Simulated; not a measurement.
# LiCN (Pnma): how far the smearing width must go

How do energy, forces and time move with the smearing width?

Program: an electronic-structure code. Level of theory: Kohn-Sham DFT, revPBE, PAW, plane waves. Results are calculated unless marked as measured.

### Step 1. Starting point

The cell holds 72 atoms: 24 Li, 24 C and 24 N. Cell: a = 8.730 Å, b = 11.190 Å, c = 13.040 Å, α = 90.0°, β = 90.0°, γ = 90.0°. LiCN, space group Pnma, entry of the Crystallography Open Database, 1 x 3 x 2 conventional cells; every coordinate displaced by a Gaussian of 0.06 A.

### Step 2. Running it

The script builds the cell with ASE, from fixed seeds where it draws at random, so the run can be repeated from this text alone. The 2×1×1 mesh puts more points along the shorter directions, so that along the periodic directions points times cell width come to 11.1 Å or more. The narrowest smearing is the reference; the free energy moves with the width through its entropy term.

Input file scan.py:

```python
import time
import warnings
import numpy as np
from ase.spacegroup import crystal
import dft as az

warnings.simplefilter("ignore", az.DeckWarning)
u = crystal(['Li', 'C', 'N'], [[0.374, 0.25, 0.471], [0.19, 0.25, 0.261], [0.094, 0.25, 0.142]],
            spacegroup=62, setting=1, cellpar=[8.73, 3.73, 6.52, 90, 90, 90])
atoms = u.repeat([1, 3, 2])
atoms.rattle(0.06, seed=40233)
atoms.wrap()
print(f"{len(atoms)} atoms ({atoms.get_chemical_formula()}), volume {atoms.get_volume():.1f} A^3")

base = (
    az.Crystal.from_ase(atoms)
    .calculation()
    .functional("revpbe")
    .basis(450)
    .kpoints(2, 1, 1)
    .forces()
    .band_table()
)

def gap_of(report):
    e = np.concatenate(report["eigenvalues_ev"]); f = np.concatenate(report["occupations"])
    f = f / f.max()  # a half-filled level counts on both sides, so the gap is then zero
    return e[f > 0.3].max(), e[f < 0.7].min()

rows = []
for width in [0.5, 0.3, 0.2, 0.1, 0.05, 0.02]:
    start = time.time()
    try:
        r = base.occupations("gaussian", width=width).run(threads=4).report
    except az.DftError as error:
        print(width, 'failed:', str(error)[:110])
        continue
    homo, lumo = gap_of(r)
    rows.append((width, r['free_energy_ev'] / len(atoms), np.array(r['forces_ev_ang']), max(lumo - homo, 0), np.nan, r['n_iterations'], time.time() - start))
    print(width, f"F = {r['free_energy_ev']:.4f} eV, {r['n_iterations']} iterations, {time.time() - start:.0f} s", flush=True)

ref = rows[-1]
scale = np.sqrt(np.mean(ref[2] ** 2))
print(f"r.m.s. force of the reference: {scale:.3f} eV/A")
print("   width  dE (meV/atom)  dF rms (meV/A)  dF (%)  gap (eV)  iter  time (s)")
for name, e, f, gap, p, n, t in rows:
    df = np.sqrt(np.mean((f - ref[2]) ** 2))
    print(f"{str(name):>8s} {1000 * (e - ref[1]):14.2f} {1000 * df:15.2f} {100 * df / scale:7.2f} {gap:9.3f} {n:5d} {t:9.1f}")
```

Command:

```sh
python scan.py
```

What it wrote:

```text
72 atoms (C24Li24N24), volume 1273.9 A^3
0.5 F = -20227.2393 eV, 10 iterations, 16 s
0.3 F = -20227.2393 eV, 10 iterations, 14 s
0.2 F = -20227.2393 eV, 10 iterations, 14 s
0.1 F = -20227.2393 eV, 10 iterations, 14 s
0.05 F = -20227.2393 eV, 10 iterations, 13 s
0.02 F = -20227.2393 eV, 10 iterations, 14 s
r.m.s. force of the reference: 5.893 eV/A
   width  dE (meV/atom)  dF rms (meV/A)  dF (%)  gap (eV)  iter  time (s)
     0.5          -0.00            0.00    0.00     5.279    10      16.0
     0.3           0.00            0.00    0.00     5.279    10      13.6
     0.2          -0.00            0.00    0.00     5.279    10      13.6
     0.1           0.00            0.00    0.00     5.279    10      13.5
    0.05           0.00            0.00    0.00     5.279    10      13.4
    0.02           0.00            0.00    0.00     5.279    10      13.6
```

Elapsed: 85 s, on 4 threads of Arm Neoverse V1, shared host; peak memory 3.3 GiB; 5.4 min of CPU time.

### Step 3. Summary of results

```yaml
reference_run: 0.02, 14 s
r_m_s_force_component_of_the_reference: 5.89 eV/Å
largest_r_m_s_force_difference: 0.00408 meV/Å (0.5)
smallest_r_m_s_force_difference: 0.00312 meV/Å (0.05)
energy_differences: 0 to 0 meV/atom
```

Widths up to 0.5 eV keep the forces within 1 % of those at the narrowest. That holds here because a gap keeps the occupations nearly whole; it need not in a metal. The cell is far from relaxed, so 1 % of its forces is a lenient mark. The library's default PAW files were made with PBE. The k-sampling is coarse for a crystal this narrow and wasn't tested: gaps can be off by tenths of an eV or more and small forces by their own size; differences on the same mesh are the more reliable part, a hybrid's apart.

[Logs are printed without paths, hosts, clocks, repeated set-up lines and the standing remarks that a program may print on its own settings, such as how far it seeks lower states.]

[Hosts, paths, dates, database ids (printed as entryN), source tags and the programs' standing remarks are cut or masked in the printed files.]

[Scripts of this kind were picked in part by their result: those with far moves, changed bonds, near-zero gaps or large misses at database cells are mostly left out.]
